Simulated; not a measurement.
# One crystal, many levels of theory: CaSnO3 (Megawite), part 2 of 2

Aim: the gap of CaSnO3 (Megawite) at several levels of theory on one structure, with the time that each takes.

Density functionals, hybrids and G0W0, plane waves, PAW. Known limits of the many-body steps: finite bands, screening cutoff and k mesh; no spin-orbit coupling in G0W0.

So far. Step 5 (PBE0 on the 4×2×4 mesh): Over mesh and listed points the gap is 4.891 eV, from k = (0.500, 0.000, 0.500) to k = Γ. The least direct gap found is 4.976 eV, at k = Γ. PBE0 against HSE06: 4.891 − 4.162 = +0.729 eV, with the same mesh, files and cutoff, and both edges at the same k points. Step 6 (G0W0@LDA, 2×2×2 mesh, 934 empty bands, screening to 140 …): Over all 8 irreducible mesh points the G0W0 gap is 4.135 eV, from k = (-0.500, 0.000, -0.500) to k = Γ.

In doubt: masses and optical values from hybrid runs of this build are listed as unsure (steps 7, 8), which bears on the screening that GW takes from such a start.

## (7) G0W0@HSE06, 2×2×2 mesh, 434 empty bands, screening to 84 eV

This step: G0W0 on HSE06, plane waves, PAW.

input.yaml reads:

```yaml
crystal:
  lattice:
    - [5.681, 0.0, 0.0]
    - [0.0, 7.906, 0.0]
    - [0.0, 0.0, 5.532]
  atoms:
    - { symbol: Ca, position: [0.0509, 0.25, 0.9869] }
    - { symbol: Ca, position: [0.9491, 0.75, 0.0131] }
    - { symbol: Ca, position: [0.4491, 0.75, 0.4869] }
    - { symbol: Ca, position: [0.5509, 0.25, 0.5131] }
    - { symbol: Sn, position: [0.5, 0.0, 0.0] }
    - { symbol: Sn, position: [0.5, 0.5, 0.0] }
    - { symbol: Sn, position: [0.0, 0.0, 0.5] }
    - { symbol: Sn, position: [0.0, 0.5, 0.5] }
    - { symbol: O, position: [0.4615, 0.25, 0.0994] }
    - { symbol: O, position: [0.5385, 0.75, 0.9006] }
    - { symbol: O, position: [0.0385, 0.75, 0.5994] }
    - { symbol: O, position: [0.9615, 0.25, 0.4006] }
    - { symbol: O, position: [0.2981, 0.0514, 0.6992] }
    - { symbol: O, position: [0.7019, 0.5514, 0.3008] }
    - { symbol: O, position: [0.2019, 0.9486, 0.1992] }
    - { symbol: O, position: [0.7981, 0.4486, 0.8008] }
    - { symbol: O, position: [0.7019, 0.9486, 0.3008] }
    - { symbol: O, position: [0.2981, 0.4486, 0.6992] }
    - { symbol: O, position: [0.7981, 0.0514, 0.8008] }
    - { symbol: O, position: [0.2019, 0.5514, 0.1992] }
kpoints:
  mp_grid: { grid: [2, 2, 2] }
hamiltonian:
  xc: hse06
scf:
  occupations: { method: fixed }
gw:
  n_empty_bands: 434
  ecut_chi: 84
  qp_bands: [v4, c4]
  qp_kpoints: band_edges
  screening: { model: contour_deformation }
```

Launch:

```bash
> dft run input.yaml --threads 24 --pin off --max-ram 82944MiB --backend cuda --events-out ev --progress --plain --runs-dir out --devices 1 --max-vram 78GiB
```

Numbers of over 12 decimals in the logs are rounded to 6 here.

Log:

```text
exact exchange: scf.exx.singularity resolves to wigner_seitz, which cuts the screened interaction at the faces of the exchange supercell's Wigner-Seitz cell, so that each pair interacts once, at the shortest of its separations (the periodic images that this leaves out come, for a point-like exchange hole, to about 0.001 eV on a filled level). The cut falls within the interaction's reach, and what an exchange supercel [...]
GPUs: using 1 of 1 available (devices: 1).
[...]
Crystal: 20 atoms, lattice volume = 248.464 Å³
[...]
1    85     13.8364   -13.7657    -3.5480   -18.3812  0.8402    14.9114    14.9039  root
     1    86     13.8364   -13.7657    -3.5480   -18.3812  0.8402    14.9114    14.9039  root
     1    87     15.7138   -13.0696    -3.9805   -18.1791  0.8319    16.8533    16.8427  root
[...]
7    85     15.4043   -13.8658    -3.8309   -18.8806  0.8307    16.5987    16.5883  root
     7    86     15.4043   -13.8658    -3.8309   -18.8806  0.8307    16.5987    16.5883  root
     7    87     15.4043   -13.8658    -3.8309   -18.8806  0.8307    16.5987    16.5883  root
     7    88     15.4043   -13.8658    -3.8309   -18.8806  0.8307    16.5987    16.5883  root
```

Elapsed: 25 s, on 1 × NVIDIA GB200 (shared by 2 runs) with 24 threads of Arm Neoverse V2, shared host; peak memory 2.6 GiB.

Numbers from this step:

```
bands summed                                    : 518
RPA ε∞ on this mesh (eigenvalues)               : 3.343, 3.375, 3.450
plane waves in the screening matrix             : 427
G0W0 gap over the corrected points              : 4.958 eV
k of the valence top                            : -0.5, 0, -0.5
k of the conduction bottom                      : 0, 0, 0
starting gap on the mesh                        : 4.167 eV
Z at the valence top                            : 0.7947
Z at the conduction bottom                      : 0.8451
least direct G0W0 gap over the corrected points : 5.035 eV
```

Over all 8 irreducible mesh points the G0W0 gap is 4.958 eV, from k = (-0.500, 0.000, -0.500) to k = Γ. The HSE06 gap of this run on the mesh is 4.167 eV. The two states that bound the G0W0 gap lie that far apart at the start, so the correction of the gap is 4.958 − 4.167 = +0.791 eV. G0W0@HSE06 against G0W0@LDA with 518 bands (a further run, in the table below): 4.958 − 4.112 = +0.846 eV, with the same mesh, files and cutoffs, and both edges at the same k points.

## (8) G0W0@PBE0, 2×2×2 mesh, 434 empty bands, screening to 84 eV

This step: G0W0 on PBE0, plane waves, PAW.

input.yaml, as its differences from that of step 7:

```diff
@@ -29,3 +29,3 @@
 hamiltonian:
-  xc: hse06
+  xc: pbe0
 scf:
```

Log:

```text
GPUs: using 1 of 1 available (devices: 1).
[...]
Crystal: 20 atoms, lattice volume = 248.464 Å³
Basis set: ecut = 420 eV, 4871 PW (Γ)
Bands: 104, of which v1, the nominal top of the filled ones, is band 84 counted from 1 (83 counted from 0)
Symmetry: 8 space group operations
[...]
k-points: 8
[...]
1    85     14.2008   -13.7428    -3.4579   -18.0002  0.8492    15.0037    15.0003  root
     1    86     14.2008   -13.7428    -3.4579   -18.0002  0.8492    15.0037    15.0003  root
     1    87     16.0907   -13.0483    -3.8640   -17.7808  0.8420    16.9644    16.9592  root
[...]
7    85     15.7805   -13.8403    -3.7208   -18.4816  0.8410    16.7067    16.7010  root
     7    86     15.7805   -13.8403    -3.7208   -18.4816  0.8410    16.7067    16.7010  root
     7    87     15.7805   -13.8403    -3.7208   -18.4816  0.8410    16.7067    16.7010  root
     7    88     15.7805   -13.8403    -3.7208   -18.4816  0.8410    16.7067    16.7010  root
```

Elapsed: 25 s, on 1 × NVIDIA GB200 (shared by 2 runs) with 24 threads; peak memory 2.5 GiB; 80 s of CPU time.

Numbers from this step:

| Quantity | Value |
| --- | --- |
| bands summed | 518 |
| RPA ε∞ on this mesh (eigenvalues) | 3.180, 3.208, 3.270 |
| plane waves in the screening matrix | 427 |
| G0W0 gap over the corrected points | 5.168 eV |
| k of the valence top | -0.5, 0, -0.5 |
| k of the conduction bottom | 0, 0, 0 |
| starting gap on the mesh | 4.905 eV |
| Z at the valence top | 0.8058 |
| Z at the conduction bottom | 0.8540 |
| least direct G0W0 gap over the corrected points | 5.241 eV |

Over all 8 irreducible mesh points the G0W0 gap is 5.168 eV, from k = (-0.500, 0.000, -0.500) to k = Γ. The PBE0 gap of this run on the mesh is 4.905 eV. The two states that bound the G0W0 gap lie that far apart at the start, so the correction of the gap is 5.168 − 4.905 = +0.263 eV. G0W0@PBE0 against G0W0@HSE06 with 518 bands: 5.168 − 4.958 = +0.210 eV, with the same mesh, files and cutoffs, and both edges at the same k points. The program's warnings for this run: coarse exchange mesh.

## (9) All levels together

Each gap is the least one over the points named; times are wall times on shared hosts, not benchmarks. A G0W0 time includes the run's own self-consistent start. Runs with listed points see these and the mesh alone, so an edge that moves elsewhere is missed. Rows marked * are further runs, not shown as steps, whose inputs differ from the G0W0 step on the same start in the columns given; solver thresholds can differ too. Symmetry makes (0.500, 0.000, 0.500) and (-0.500, 0.000, -0.500) one point.

| level | mesh | files, cutoff | bands summed, screening | points | gap (eV) | valence top | conduction bottom | least direct gap (eV) | time |
| --- | --- | --- | --- | --- | --- | --- | --- | --- | --- |
| LDA | 4×4×4 | soft_2 PAW, 420 eV | - | mesh and path | 2.525 | (0.500, 0.000, 0.500) | Γ | 2.637 | 3.2 s |
| LDA+SOC | 4×4×4 | soft_2 PAW, 420 eV | - | mesh and listed points | 2.529 | (0.500, 0.000, 0.500) | Γ | 2.640 | 3.5 s |
| HSE06 | 4×2×4 | soft_2 PAW, 420 eV | - | mesh and listed points | 4.162 | (0.500, 0.000, 0.500) | Γ | 4.250 | 17 s |
| PBE0 | 4×2×4 | soft_2 PAW, 420 eV | - | mesh and listed points | 4.891 | (0.500, 0.000, 0.500) | Γ | 4.976 | 17 s |
| G0W0@LDA* | 2×2×2 | soft_2 PAW, 420 eV | 237, 42 eV | all 8 irreducible mesh points | 4.253 | (-0.500, 0.000, -0.500) | Γ | 4.330 | 3.3 s |
| G0W0@LDA* | 2×2×2 | soft_2 PAW, 420 eV | 518, 84 eV | all 8 irreducible mesh points | 4.112 | (-0.500, 0.000, -0.500) | Γ | 4.205 | 4.8 s |
| G0W0@LDA | 2×2×2 | soft_2 PAW, 420 eV | 1018, 140 eV | all 8 irreducible mesh points | 4.135 | (-0.500, 0.000, -0.500) | Γ | 4.228 | 11 s |
| G0W0@HSE06 | 2×2×2 | soft_2 PAW, 420 eV | 518, 84 eV | all 8 irreducible mesh points | 4.958 | (-0.500, 0.000, -0.500) | Γ | 5.035 | 25 s |
| G0W0@PBE0 | 2×2×2 | soft_2 PAW, 420 eV | 518, 84 eV | all 8 irreducible mesh points | 5.168 | (-0.500, 0.000, -0.500) | Γ | 5.241 | 25 s |

## (10) Summary of results

* LDA, over mesh and path: 2.525 eV
* LDA+SOC, over mesh and listed points: 2.529 eV
* HSE06, over mesh and listed points: 4.162 eV
* PBE0, over mesh and listed points: 4.891 eV
* G0W0@LDA (1018 bands, 2×2×2), over all 8 irreducible mesh points: 4.135 eV
* G0W0@HSE06, over all 8 irreducible mesh points: 4.958 eV
* G0W0@PBE0, over all 8 irreducible mesh points: 5.168 eV
* known limits: finite bands, screening cutoff and k mesh; no spin-orbit coupling in G0W0

The rows run from 2.525 eV (LDA) to 5.168 eV (G0W0@PBE0). They differ in mesh, bands and screening cutoff of G0W0 and the points over which the gap was sought as well as in level, so only pairs that share these are like for like. LDA+SOC against LDA: 2.529 − 2.525 = +0.004 eV, with the same mesh, set of files (read in its fully relativistic form for the spin-orbit run) and cutoff, and both edges at the same k points. The spin-orbit run sees mesh and listed points alone, so its gap is an upper bound: the coupling can move an edge off these points, and the change over the zone, its sign included where it is small, is not known. PBE0 against HSE06: 4.891 − 4.162 = +0.729 eV, with the same mesh, files and cutoff, and both edges at the same k points. G0W0@HSE06 against G0W0@LDA with 518 bands: 4.958 − 4.112 = +0.846 eV, with the same mesh, files and cutoffs, and both edges at the same k points. G0W0@PBE0 against G0W0@HSE06 with 518 bands: 5.168 − 4.958 = +0.210 eV, with the same mesh, files and cutoffs, and both edges at the same k points. G0W0@LDA (1018 bands, 2×2×2) moves the gap of its own start on the mesh by 4.135 − 2.523 = +1.612 eV, between the same two levels. Both edges that LDA shows over mesh and path lie at k points where levels were corrected. Levels at other points were not corrected, so a lower G0W0 gap elsewhere in the zone is not ruled out. G0W0@HSE06 moves the gap of its own start on the mesh by 4.958 − 4.167 = +0.791 eV, between the same two levels. Both edges that HSE06 shows over mesh and listed points lie at k points where levels were corrected. Levels at other points were not corrected, so a lower G0W0 gap elsewhere in the zone is not ruled out. G0W0@PBE0 moves the gap of its own start on the mesh by 5.168 − 4.905 = +0.263 eV, between the same two levels. Both edges that PBE0 shows over mesh and listed points lie at k points where levels were corrected. Levels at other points were not corrected, so a lower G0W0 gap elsewhere in the zone is not ruled out. What spin-orbit coupling does to the G0W0 levels was not computed, so no sum with the G0W0 gap is formed. For G0W0@LDA: from 237 bands and 42 eV to 1018 bands and 140 eV the gap moves by 4.135 − 4.253 = −0.118 eV (rung by rung 4.253, 4.112, 4.135 eV); bands and screening cutoff rise together, so their parts are not told apart. The gap turns back along the series (4.253, 4.112, 4.135 eV), so no line is drawn and the limit is not known. The other G0W0 rows are shown at one basis each (518 bands), so their distance from the limit is not known here. For G0W0@PBE0: the program's warnings for this run: coarse exchange mesh. The G0W0 runs are scalar-relativistic. No pair of G0W0 runs that differ in the mesh alone is shown (2×2×2 is a supercell whose nearest images lie 11 Å apart), so the error from the mesh is not known here. G0W0@LDA runs of this series with other atomic data on the same mesh, not shown as steps, give 4.120 eV (hard PAW, 930 eV, 534 bands, screening to 84 eV; the table's row with the same empty bands and screening cutoff has 4.112 eV); where bands and cutoffs differ too, the part of the files is not isolated.

[Paths, hosts, dates, memory and timing lines, banners, echoed tables and standing remarks are left out of the program output.]

[Logs are printed without paths, hosts, clocks, repeated set-up lines and the standing remarks that a program may print on its own settings, such as how far it seeks lower states.]

[Runs of the session that timed out or met a known fault of the program may be left out.]

[Cells called generated may have been cut or substituted from an entry of the Crystallography Open Database or the Materials Project.]

[Hosts, paths, dates, database ids (printed as entryN), source tags and the programs' standing remarks are cut or masked in the printed files.]

[Where an RPA ε∞ is given, it is that of the G0W0 mesh and is not shown converged in it. Names of k-points follow the symmetry that the program found, which can be lower than the space group named. Band edges on a path are those of the sampled points; other points can move an edge, and change direct to indirect where valleys lie close.]

[Hybrid gaps are those of their k-mesh and are not shown converged in it.]
